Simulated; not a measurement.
**The interstitial Cu_i (void) in GaN (P6_3mc) at charge 0**

One charge state (0) of a interstitial in GaN (P6_3mc), run in a cell of 72 host atoms with 1 Cu put in.

Main program and level: unnamed code; plane-wave PAW DFT, r2SCAN; relaxation and single points of a defect supercell.

## Step 1: Set-up

The cell holds 73 atoms: 36 Ga, 36 N and 1 Cu. Cell: a = 9.550 Å, b = 9.550 Å, c = 10.368 Å, α = 90.0°, β = 90.0°, γ = 120.0°. It derives from GaN (space group P6_3mc). Nearest the centre at fractional (0.667, 0.667, 0.094): Cu73 at 0.00 Å, N68 at 2.08 Å, Ga70 at 2.08 Å, N60 at 2.08 Å, Ga62 at 2.08 Å, N36 at 2.08 Å, Ga38 at 2.08 Å, N71 at 2.45 Å.

As a file:

```xyz
73
Lattice="9.5498 0.0000 0.0000 -4.7749 8.2704 0.0000 0.0000 0.0000 10.3677" Properties=species:S:1:pos:R:3 pbc="T T T"
Ga    1.5916    0.9189    2.5873
Ga    0.0000    1.8379    5.1792
N     1.5916    0.9189    4.5405
N     0.0000    1.8379    1.9486
Ga    1.5916    0.9189    7.7711
Ga    0.0000    1.8379   10.3630
N     1.5916    0.9189    9.7243
N     0.0000    1.8379    7.1324
Ga    0.0000    3.6757    2.5873
Ga   -1.5916    4.5947    5.1792
N     0.0000    3.6757    4.5405
N    -1.5916    4.5947    1.9486
Ga    0.0000    3.6757    7.7711
Ga   -1.5916    4.5947   10.3630
N     0.0000    3.6757    9.7243
N    -1.5916    4.5947    7.1324
Ga   -1.5916    6.4325    2.5873
Ga   -3.1833    7.3515    5.1792
N    -1.5916    6.4325    4.5405
N    -3.1833    7.3515    1.9486
Ga   -1.5916    6.4325    7.7711
Ga   -3.1833    7.3515   10.3630
N    -1.5916    6.4325    9.7243
N    -3.1833    7.3515    7.1324
Ga    4.7749    0.9189    2.5873
Ga    3.1833    1.8379    5.1792
N     4.7749    0.9189    4.5405
N     3.1833    1.8379    1.9486
Ga    4.7749    0.9189    7.7711
Ga    3.1833    1.8379   10.3630
N     4.7749    0.9189    9.7243
N     3.1833    1.8379    7.1324
Ga    3.1833    3.6757    2.5873
Ga    1.5916    4.5947    5.1792
N     3.1833    3.6757    4.5405
N     1.5916    4.5947    1.9486
Ga    3.1833    3.6757    7.7711
Ga    1.5916    4.5947   10.3630
N     3.1833    3.6757    9.7243
N     1.5916    4.5947    7.1324
Ga    1.5916    6.4325    2.5873
Ga    0.0000    7.3515    5.1792
N     1.5916    6.4325    4.5405
N     0.0000    7.3515    1.9486
Ga    1.5916    6.4325    7.7711
Ga    0.0000    7.3515   10.3630
N     1.5916    6.4325    9.7243
N     0.0000    7.3515    7.1324
Ga    7.9582    0.9189    2.5873
Ga    6.3665    1.8379    5.1792
N     7.9582    0.9189    4.5405
N     6.3665    1.8379    1.9486
Ga    7.9582    0.9189    7.7711
Ga    6.3665    1.8379   10.3630
N     7.9582    0.9189    9.7243
N     6.3665    1.8379    7.1324
Ga    6.3665    3.6757    2.5873
Ga    4.7749    4.5947    5.1792
N     6.3665    3.6757    4.5405
N     4.7749    4.5947    1.9486
Ga    6.3665    3.6757    7.7711
Ga    4.7749    4.5947   10.3630
N     6.3665    3.6757    9.7243
N     4.7749    4.5947    7.1324
Ga    4.7749    6.4325    2.5873
Ga    3.1833    7.3515    5.1792
N     4.7749    6.4325    4.5405
N     3.1833    7.3515    1.9486
Ga    4.7749    6.4325    7.7711
Ga    3.1833    7.3515   10.3630
N     4.7749    6.4325    9.7243
N     3.1833    7.3515    7.1324
Cu    3.1833    5.5136    0.9720
```

Screening for the image-charge correction: ε∞ = (5.83, 5.83, 6.02), ε0 = (10.10, 10.10, 11.19), computed on the host (DFPT, PBEsol, on the r2SCAN cell), and a cell off the functional's own equilibrium shifts the ionic part.

The cell's shortest repeat is 9.5 Å.

Spin is on, and the cell's moment is fixed at 1 μB.

## Step 2: Relaxing the atoms, r2SCAN

Random displacements of about 0.05 Å break the site symmetry at the start, so that the relaxation can reach a distorted minimum if there is one. Forces are taken at one point at (¼, ¼, ¼). The electron count is odd, so at least one spin is unpaired; this run locks the moment at 1 μB.

q0_M1.relax/input.yaml reads:

```yaml
crystal:
  lattice:
    - [9.54981763, 0.0, 0.0]
    - [-4.77490882, 8.27038467, 0.0]
    - [0.0, 0.0, 10.36766323]
  atoms:
    - { symbol: Ga, position: [0.22222222, 0.11111111, 0.24955312] }
    - { symbol: Ga, position: [0.11111111, 0.22222222, 0.49955312] }
    - { symbol: "N", position: [0.22222222, 0.11111111, 0.43794688] }
    - { symbol: "N", position: [0.11111111, 0.22222222, 0.18794688] }
    - { symbol: Ga, position: [0.22222222, 0.11111111, 0.74955312] }
    - { symbol: Ga, position: [0.11111111, 0.22222222, 0.99955312] }
    - { symbol: "N", position: [0.22222222, 0.11111111, 0.93794688] }
    - { symbol: "N", position: [0.11111111, 0.22222222, 0.68794688] }
    - { symbol: Ga, position: [0.22222222, 0.44444444, 0.24955312] }
    - { symbol: Ga, position: [0.11111111, 0.55555556, 0.49955312] }
    - { symbol: "N", position: [0.22222222, 0.44444444, 0.43794688] }
    - { symbol: "N", position: [0.11111111, 0.55555556, 0.18794688] }
    - { symbol: Ga, position: [0.22222222, 0.44444444, 0.74955312] }
    - { symbol: Ga, position: [0.11111111, 0.55555556, 0.99955312] }
    - { symbol: "N", position: [0.22222222, 0.44444444, 0.93794688] }
    - { symbol: "N", position: [0.11111111, 0.55555556, 0.68794688] }
    - { symbol: Ga, position: [0.22222222, 0.77777778, 0.24955312] }
    - { symbol: Ga, position: [0.11111111, 0.88888889, 0.49955312] }
    - { symbol: "N", position: [0.22222222, 0.77777778, 0.43794688] }
    - { symbol: "N", position: [0.11111111, 0.88888889, 0.18794688] }
    - { symbol: Ga, position: [0.22222222, 0.77777778, 0.74955312] }
    - { symbol: Ga, position: [0.11111111, 0.88888889, 0.99955312] }
    - { symbol: "N", position: [0.22222222, 0.77777778, 0.93794688] }
    - { symbol: "N", position: [0.11111111, 0.88888889, 0.68794688] }
    - { symbol: Ga, position: [0.55555556, 0.11111111, 0.24955312] }
    - { symbol: Ga, position: [0.44444444, 0.22222222, 0.49955312] }
    - { symbol: "N", position: [0.55555556, 0.11111111, 0.43794688] }
    - { symbol: "N", position: [0.44444444, 0.22222222, 0.18794688] }
    - { symbol: Ga, position: [0.55555556, 0.11111111, 0.74955312] }
    - { symbol: Ga, position: [0.44444444, 0.22222222, 0.99955312] }
    - { symbol: "N", position: [0.55555556, 0.11111111, 0.93794688] }
    - { symbol: "N", position: [0.44444444, 0.22222222, 0.68794688] }
    - { symbol: Ga, position: [0.55555556, 0.44444444, 0.24955312] }
    - { symbol: Ga, position: [0.44444444, 0.55555556, 0.49955312] }
    - { symbol: "N", position: [0.55555556, 0.44444444, 0.43794688] }
    - { symbol: "N", position: [0.44444444, 0.55555556, 0.18794688] }
    - { symbol: Ga, position: [0.55555556, 0.44444444, 0.74955312] }
    - { symbol: Ga, position: [0.44444444, 0.55555556, 0.99955312] }
    - { symbol: "N", position: [0.55555556, 0.44444444, 0.93794688] }
    - { symbol: "N", position: [0.44444444, 0.55555556, 0.68794688] }
    - { symbol: Ga, position: [0.55555556, 0.77777778, 0.24955312] }
    - { symbol: Ga, position: [0.44444444, 0.88888889, 0.49955312] }
    - { symbol: "N", position: [0.55555556, 0.77777778, 0.43794688] }
    - { symbol: "N", position: [0.44444444, 0.88888889, 0.18794688] }
    - { symbol: Ga, position: [0.55555556, 0.77777778, 0.74955312] }
    - { symbol: Ga, position: [0.44444444, 0.88888889, 0.99955312] }
    - { symbol: "N", position: [0.55555556, 0.77777778, 0.93794688] }
    - { symbol: "N", position: [0.44444444, 0.88888889, 0.68794688] }
    - { symbol: Ga, position: [0.88888889, 0.11111111, 0.24955312] }
    - { symbol: Ga, position: [0.77777778, 0.22222222, 0.49955312] }
    - { symbol: "N", position: [0.88888889, 0.11111111, 0.43794688] }
    - { symbol: "N", position: [0.77777778, 0.22222222, 0.18794688] }
    - { symbol: Ga, position: [0.88888889, 0.11111111, 0.74955312] }
    - { symbol: Ga, position: [0.77777778, 0.22222222, 0.99955312] }
    - { symbol: "N", position: [0.88888889, 0.11111111, 0.93794688] }
    - { symbol: "N", position: [0.77777778, 0.22222222, 0.68794688] }
    - { symbol: Ga, position: [0.88888889, 0.44444444, 0.24955312] }
    - { symbol: Ga, position: [0.77777778, 0.55555556, 0.49955312] }
    - { symbol: "N", position: [0.88888889, 0.44444444, 0.43794688] }
    - { symbol: "N", position: [0.77777778, 0.55555556, 0.18794688] }
    - { symbol: Ga, position: [0.88888889, 0.44444444, 0.74955312] }
    - { symbol: Ga, position: [0.77777778, 0.55555556, 0.99955312] }
    - { symbol: "N", position: [0.88888889, 0.44444444, 0.93794688] }
    - { symbol: "N", position: [0.77777778, 0.55555556, 0.68794688] }
    - { symbol: Ga, position: [0.88888889, 0.77777778, 0.24955312] }
    - { symbol: Ga, position: [0.77777778, 0.88888889, 0.49955312] }
    - { symbol: "N", position: [0.88888889, 0.77777778, 0.43794688] }
    - { symbol: "N", position: [0.77777778, 0.88888889, 0.18794688] }
    - { symbol: Ga, position: [0.88888889, 0.77777778, 0.74955312] }
    - { symbol: Ga, position: [0.77777778, 0.88888889, 0.99955312] }
    - { symbol: "N", position: [0.88888889, 0.77777778, 0.93794688] }
    - { symbol: "N", position: [0.77777778, 0.88888889, 0.68794688] }
    - { symbol: Cu, position: [0.666667, 0.666667, 0.09375] }
  host:
    repeats: [3, 3, 2]
    atoms:
      - { symbol: Ga, position: [0.66666667, 0.33333333, 0.49910624] }
      - { symbol: Ga, position: [0.33333333, 0.66666667, 0.99910624] }
      - { symbol: "N", position: [0.66666667, 0.33333333, 0.87589376] }
      - { symbol: "N", position: [0.33333333, 0.66666667, 0.37589376] }
basis:
  ecutwfc: 500
  xc_grid: 2
hamiltonian:
  xc: r2scan
  pseudopotentials: { kind: paw, paw: { folder: soft_1 } }
kpoints:
  mp_grid: { grid: [1, 1, 1], shift: [0.25, 0.25, 0.25] }
magnetization:
  spin_polarized: true
  initial_magnetization: 1
  spin_locking: { lock_magnetization: hard }
scf:
  occupations: { method: fixed }
  max_iter: 60
output:
  forces: true
  charged_corrections:
    epsilon: [5.83, 5.83, 6.02]
    static_epsilon: [10.1, 10.1, 11.19]
    defect_position: [0.666667, 0.666667, 0.09375]
relax:
  f_tol: 0.02
  max_steps: 80
  random_displacement: { amplitude: 0.05, seed: 8201 }
checkpoint:
  write: "../q0_M1.relax.run"
  compress: false
  write_wavefunctions: true
  write_every: 100000
```

Run with:

```
dft run input.yaml --threads 4 --pin off --max-ram 15073MiB --backend cpu --events-out ev --progress --plain --runs-dir out
```

Numbers of over 12 decimals in the logs are rounded to 6 here.

Output:

```text
[... repeated set-up lines and file paths are left out, and long positions are rounded to six places ...]
Warning: This run holds its total moment fixed (magnetization.spin_locking.lock_magnetization: hard) and mixes its density by anderson or broyden (scf.mixing.algorithm, typed or taken by auto). [...]
Engine: dft, aarch64-unknown-linux-gnu
Pseudopotentials: kind: paw
Pseudopotential: Ga, paw, valence charge 13, recommended cutoff 500 eV (meta_gga), soft_1/Ga.paw
Pseudopotential: N, paw, valence charge 5, recommended cutoff 500 eV (meta_gga), soft_1/N.paw
Pseudopotential: Cu, paw, valence charge 19, recommended cutoff 500 eV (meta_gga), soft_1/Cu.paw
Functional definition: r2SCAN
  parameter k0 = 0.174
  parameter k1 = 0.065
  parameter a1 = 4.9479
  exchange = r2scan_x(k0 = k0, k1 = k1, a1 = a1)
  correlation = r2scan_c
Crystal: 73 atoms, lattice volume = 818.845 Å³
Basis set: ecut = 500 eV, 20899 PW (Γ), exchange–correlation on 144×144×160 points (8 copies of the dense FFT grid, shifted against one another)
Bands: 407, of which v1, the nominal top of the filled ones, is band 334 counted from 1 (333 counted from 0)
Symmetry: 1 space group operations
k-points: 1
Non-local potential: Ga, projectors of the file, l = 0: 2, l = 1: 2, l = 2: 3, l = 3: 1
Non-local potential: N, projectors of the file, l = 0: 2, l = 1: 2, l = 2: 1
Non-local potential: Cu, projectors of the file, l = 0: 3, l = 1: 2, l = 2: 3, l = 3: 1
PAW form: soft (Blöchl's): semilocal exchange-correlation on the pseudo side does not see the compensation charge
PAW frozen core: Ga, regenerated for the run's functional (the file was generated under x = pbe(κ = 0.804, μ = 0.219515), c = pbe(β = 0.066725))
PAW frozen core: N, regenerated for the run's functional (the file was generated under x = pbe(κ = 0.804, μ = 0.219515), c = pbe(β = 0.066725))
PAW frozen core: Cu, regenerated for the run's functional (the file was generated under x = pbe(κ = 0.804, μ = 0.219515), c = pbe(β = 0.066725))
PAW one-centre angular grid: Ga, 590 points (default); XC on 160 Gauss nodes
PAW one-centre angular grid: N, 302 points (default); XC on 160 Gauss nodes
PAW one-centre angular grid: Cu, 590 points (default); XC on 160 Gauss nodes
Initial density: superposition of atomic densities (chi_scale 0.1, normalization cell, long waves kept (reshape's long-wave potential 0.19 eV rms))
Starting moments: Σ|m| = 1 μB on 73 of 73 sites
Initial wavefunctions: pseudopotential atomic-orbital guess
Functional: x = r2scan, c = r2scan; τ floored in thin density (d = 2e-4 eV/Å³)
SCF iter   1: F=—  HF=-156989.710092 eV  |F-HF|=—  |Δ(HF+E_count)|=         —  Δρ=5.79e-2 (↑5.65e-2 ↓5.79e-2)  dr2=8.76e1  dr2_τ=2.55e0  dr2_m=4.04e-2  M=1.000 μB ∫|m|=1.020 μB  β_m=1.20  ethr=3.10e-3  ⟨swp⟩=5.0  Hψ=2168  notcnv=0  defer=142
preconditioner: auto → Resta (q_TF=auto, 2.637 Å⁻¹)  ε∞=4.5  [insulator: Δε(μ)=0.783 eV  Ē_g=17.810 eV  n_scr=242 (ndim 8)  ℏωp=33.3 eV  f_vac=0.000  ε∞_Penn≈4.5]
spin=Collinear: Resta preconditioning applied to the charge; magnetization (m = ρ↑ − ρ↓) channel mixes plain (no charge-response kernel on spin).
SCF iter   2: F=—  HF=-156975.491733 eV  |F-HF|=—  |Δ(HF+E_count)|=    1.42e1  Δρ=3.67e-2 (↑3.67e-2 ↓3.63e-2)  dr2=3.19e1  dr2_τ=1.23e-1  dr2_m=2.65e-3  M=1.000 μB ∫|m|=1.110 μB  β_m=1.20  ethr=3.10e-3  ⟨swp⟩=2.0  Hψ=1541  notcnv=0  defer=132  κ⁻¹=1.0e0(r=1)
SCF iter   3: F=—  HF=-156973.006328 eV  |F-HF|=—  |Δ(HF+E_count)|=    2.49e0  Δρ=1.68e-2 (↑1.64e-2 ↓1.68e-2)  dr2=4.97e0  dr2_τ=2.94e-2  dr2_m=4.09e-3  M=1.000 μB ∫|m|=1.147 μB  β_m=1.20  ethr=3.10e-3  ⟨swp⟩=2.0  Hψ=1340  notcnv=0  defer=141  κ⁻¹=7.8e-2(r=2)
SCF iter   4: F=—  HF=-156973.007275 eV  |F-HF|=—  |Δ(HF+E_count)|=   9.48e-4  Δρ=9.33e-3 (↑9.33e-3 ↓9.16e-3)  dr2=1.58e0  dr2_τ=1.51e-2  dr2_m=4.99e-4  M=1.000 μB ∫|m|=1.124 μB  β_m=1.20  ethr=7.45e-4  ⟨swp⟩=2.0  Hψ=792  notcnv=0  defer=143  κ⁻¹=1.0e-2(r=3)
SCF iter   5: F=—  HF=-156972.917498 eV  |F-HF|=—  |Δ(HF+E_count)|=   8.98e-2  Δρ=2.33e-3 (↑2.33e-3 ↓2.09e-3)  dr2=8.65e-2  dr2_τ=5.64e-4  dr2_m=8.30e-4  M=1.000 μB ∫|m|=1.112 μB  β_m=1.20  ethr=2.36e-4  ⟨swp⟩=2.0  Hψ=911  notcnv=0  defer=143  κ⁻¹=4.3e-4(r=4)
SCF iter   6: F=—  HF=-156972.953032 eV  |F-HF|=—  |Δ(HF+E_count)|=   3.55e-2  Δρ=1.75e-3 (↑1.64e-3 ↓1.75e-3)  dr2=4.51e-2  dr2_τ=2.49e-4  dr2_m=1.11e-4  M=1.000 μB ∫|m|=1.125 μB  β_m=1.20  ethr=1.30e-5  ⟨swp⟩=2.0  Hψ=789  notcnv=0  defer=143  κ⁻¹=2.5e-4(r=5)
SCF iter   7: F=—  HF=-156972.984123 eV  |F-HF|=—  |Δ(HF+E_count)|=   3.11e-2  Δρ=5.02e-4 (↑5.02e-4 ↓4.71e-4)  dr2=4.47e-3  dr2_τ=2.00e-5  dr2_m=1.22e-4  M=1.000 μB ∫|m|=1.133 μB  β_m=1.20  ethr=6.77e-6  ⟨swp⟩=2.5  Hψ=1342  notcnv=0  defer=143  κ⁻¹=2.0e-5(r=6)
SCF iter   8: F=—  HF=-156972.984953 eV  |F-HF|=—  |Δ(HF+E_count)|=   8.30e-4  Δρ=1.94e-4 (↑1.70e-4 ↓1.94e-4)  dr2=7.78e-4  dr2_τ=5.58e-6  dr2_m=1.22e-5  M=1.000 μB ∫|m|=1.125 μB  β_m=1.20  ethr=6.70e-7  ⟨swp⟩=2.0  Hψ=1408  notcnv=0  defer=142  κ⁻¹=1.2e-5(r=7)
SCF iter   9: F=—  HF=-156972.985116 eV  |F-HF|=—  |Δ(HF+E_count)|=   1.63e-4  Δρ=9.34e-5 (↑9.29e-5 ↓9.34e-5)  dr2=1.38e-4  dr2_τ=1.54e-6  dr2_m=2.93e-6  M=1.000 μB ∫|m|=1.124 μB  β_m=1.20  ethr=1.17e-7  ⟨swp⟩=2.0  Hψ=1340  notcnv=0  defer=143  κ⁻¹=2.8e-6(r=8)
[...]
relax step   5: F+E_penalty+E_count = -156976.48570506 eV  Δ(F+E_penalty+E_count) = -4.934e-3 eV  max|allowed force component| = 4.707e-2 eV/Å  Δτ_max = 0.0128 Å  (8 SCF iters, dr2 threshold 8.58e-7 eV, accepted)
relax step   6: F+E_penalty+E_count = -156976.48675215 eV  Δ(F+E_penalty+E_count) = -1.047e-3 eV  max|allowed force component| = 9.117e-2 eV/Å  Δτ_max = 0.0115 Å  (10 SCF iters, accepted)
relax step   7: F+E_penalty+E_count = -156976.48869435 eV  Δ(F+E_penalty+E_count) = -1.942e-3 eV  max|allowed force component| = 2.139e-2 eV/Å  Δτ_max = 0.0065 Å  (8 SCF iters, dr2 threshold 1.34e-6 eV, accepted)
relax step   8: F+E_penalty+E_count = -156976.48892896 eV  Δ(F+E_penalty+E_count) = -2.346e-4 eV  max|allowed force component| = 2.914e-2 eV/Å  Δτ_max = 0.0184 Å  (11 SCF iters, accepted)
[...]
relax step   9: F+E_penalty+E_count = -156976.48951769 eV  Δ(F+E_penalty+E_count) = -5.887e-4 eV  max|allowed force component| = 9.932e-3 eV/Å  Δτ_max = 0.0052 Å  (8 SCF iters, accepted)
NSCF: frozen V_eff on 1 k-points
the band table was solved once a step of the walk had ended and its energy, with any forces and stress, was formed, with the checks that follow a solve (3075 applications of the Hamiltonian). They found nothing against the state; [...]
iter 1 solved again at ethr=6.97e-12 eV; its pass at ethr=3.10e-3 eV (dr2=4.65e-8 eV) is discarded
SCF iter   1: F=—  HF=-156976.489518 eV  |F-HF|=—  |Δ(HF+E_count)|=         —  Δρ=1.35e-6 (↑1.35e-6 ↓1.25e-6)  dr2=4.63e-8  dr2_τ=2.99e-10  dr2_m=4.24e-10  M=1.000 μB ∫|m|=1.152 μB  β_m=1.20  ethr=6.97e-12  ⟨swp⟩=1.0  Hψ=2266  notcnv=0
SCF iter   2: F=-156976.489518 eV  HF=-156976.489518 eV  |F-HF|=4.05e-8  |Δ(HF+E_count)|=   3.93e-8  Δρ=9.00e-7 (↑9.00e-7 ↓8.84e-7)  dr2=2.21e-8  dr2_τ=1.25e-10  dr2_m=2.00e-11  M=1.000 μB ∫|m|=1.152 μB  ethr=6.94e-12  ⟨swp⟩=3.0  Hψ=1824  notcnv=0
SCF 10 converged in 2 iterations: F = -156976.489518 eV  dr2 = 2.21e-8
NSCF: frozen V_eff on 1 k-points
the band table was solved once a step of the walk had ended and its energy, with any forces and stress, was formed, with the checks that follow a solve (2291 applications of the Hamiltonian). They found nothing against the state; [...]
SCF converged after 2 iterations
Stability not checked: this state was not tested for a lower state beside it, because the mixer in use, unlike msr1, does not test its closes by its own steps (another_mixer; see scf.mixing.algorithm and scf.lower_state_search)
Magnetization: 1.0000 μB (334.0000 up, 333.0000 down)
Absolute magnetization: 1.1583 μB (∫|ρ↑−ρ↓|, with the PAW one-centre terms)
Spin contamination: 0.0023 ħ² per cell (⟨S²⟩ above its minimum at these occupations)
Per-site moments (μB) at R_I (Å): [(0.000347706, 0.799243), (0.00059139, 0.799834), (0.00619778, 0.801350), [... 70 left out ...]
Free energy (F): -156976.489518 eV
Harris-Foulkes:  -156976.489518 eV  (|F-HF|=4.05e-8)
Internal energy: -156976.489518 eV  (E = F + TS)
E sigma→0 (E₀):  -156976.489518 eV
Fermi energy:    13.226740 (↑ 13.226740, ↓ 9.883734) eV
--- Per-component energies (eV) ---
  E_band       = -864.678056
  E_kinetic    = 8937.372632
  E_local      = -57257.123557  (includes V_loc(G=0)·N_el)
  E_nonlocal   = -997.290288
  E_hartree    = 35194.262579
  E_xc         = -4241.417256
  E_vxc        = -5143.744551  (∫ρ·V_xc dr)
  E_paw        = -78929.211735  (= ΣΔE_a)
  E_vpaw       = -17073.738585  (= ΣTr[D̂ρ^β])
  E_aug_tail   = 0.001456  (compensation charges beyond the density's cutoff)
  E_vtau       = 281.315629  (kinetic-family band-sum trace: ∫τ·v_τ [+ j·A + Jᵃ·Aᵃ] dr)
  E_ewald      = -59658.207558
  E_core_change = -24.875792  (= ΣΔE_core)
  E_smearing   = -0.000000  (= −TS)
  E_closure    = -0.000000  (closes the sum)
  Σ components = -156976.489518   (vs F -156976.489518, Δ=0.00e0)
--- Forces (eV/Å), atoms counted from 1 ---
  atom   1  Ga     0.00519193    -0.00250901     0.00550116
  atom   2  Ga     0.00122822    -0.00038962     0.00126806
  [... 33 atoms left out ...]
  atom  36  N     -0.00586903    -0.00708312    -0.00398675
  [... 1 atom left out ...]
  atom  38  Ga    -0.00033808    -0.00609181     0.00404078
  [... 2 atoms left out ...]
  atom  41  Ga     0.00460214    -0.00018095     0.00714213
  [... 18 atoms left out ...]
  atom  60  N      0.00668650    -0.00382285    -0.00278152
  [... 1 atom left out ...]
  atom  62  Ga    -0.00116354    -0.00054518     0.00364472
  [... 2 atoms left out ...]
  atom  65  Ga    -0.00640731    -0.00113404     0.00409845
  [... 2 atoms left out ...]
  atom  68  N      0.00345567     0.00692517     0.00013241
  [... 1 atom left out ...]
  atom  70  Ga     0.00384057     0.00469271    -0.00019953
  atom  71  N      0.00106127     0.00061578    -0.00383041
  [... 1 atom left out ...]
  atom  73  Cu    -0.00222150     0.00029530     0.00595186
  max |Σ_I F_I| component: 6.88e-3 eV/Å
--- Band table (eV) ---
  k-point 0 ↑: bands = ["-105.3030", "-61.2684", "-61.1376", "-61.1347", [... 399 left out ...] "18.8899", "19.0440", "19.1722", "19.3315"]
  k-point 0 ↓: bands = ["-105.3102", "-61.2407", "-61.1576", "-61.1542", [... 399 left out ...] "18.9192", "19.0694", "19.2038", "19.3585"]
--- Relaxed structure (9 steps of the walk, 9 accepted, 0 SCFs on fresh bases) ---
  F+E_penalty+E_count = -156976.48951769 eV   max|allowed force component| = 9.932e-3 eV/Å
  atoms:
    - { symbol: Ga, position: [0.221499, 0.111066, 0.248881] }
    - { symbol: Ga, position: [0.110768, 0.221803, 0.500390] }
    [... 33 atoms left out ...]
    - { symbol: N, position: [0.436529, 0.551051, 0.193326] }
    [... 1 atom left out ...]
    - { symbol: Ga, position: [0.440602, 0.553581, 0.991240] }
    [... 2 atoms left out ...]
    - { symbol: Ga, position: [0.548734, 0.783715, 0.257388] }
    [... 18 atoms left out ...]
    - { symbol: N, position: [0.780850, 0.551503, 0.193247] }
    [... 1 atom left out ...]
    - { symbol: Ga, position: [0.778547, 0.553530, 0.991166] }
    [... 2 atoms left out ...]
    - { symbol: Ga, position: [0.901385, 0.783546, 0.257270] }
    [... 2 atoms left out ...]
    - { symbol: N, position: [0.781546, 0.896193, 0.193424] }
    [... 1 atom left out ...]
    - { symbol: Ga, position: [0.779027, 0.892545, 0.991317] }
    - { symbol: N, position: [0.893758, 0.780435, 0.931211] }
    [... 1 atom left out ...]
    - { symbol: Cu, position: [0.665978, 0.666913, 0.128036] }
```

Wall time 9.7 min (4 threads of Arm Neoverse V2, shared host); peak memory 5.1 GiB; 38 min of CPU time.

[end of part 1 of 2]

[Logs are printed without paths, hosts, clocks, repeated set-up lines and the standing remarks that a program may print on its own settings, such as how far it seeks lower states.]

[Hosts, paths, dates, database ids (printed as entryN), source tags and the programs' standing remarks are cut or masked in the printed files.]

[A defect's name tells the site on which it was built; relaxed atoms can leave that site.]

[For some hosts the program warned that the k-mesh of the response run may be too coarse for force constants and the static dielectric constant; such warnings are not shown here.]
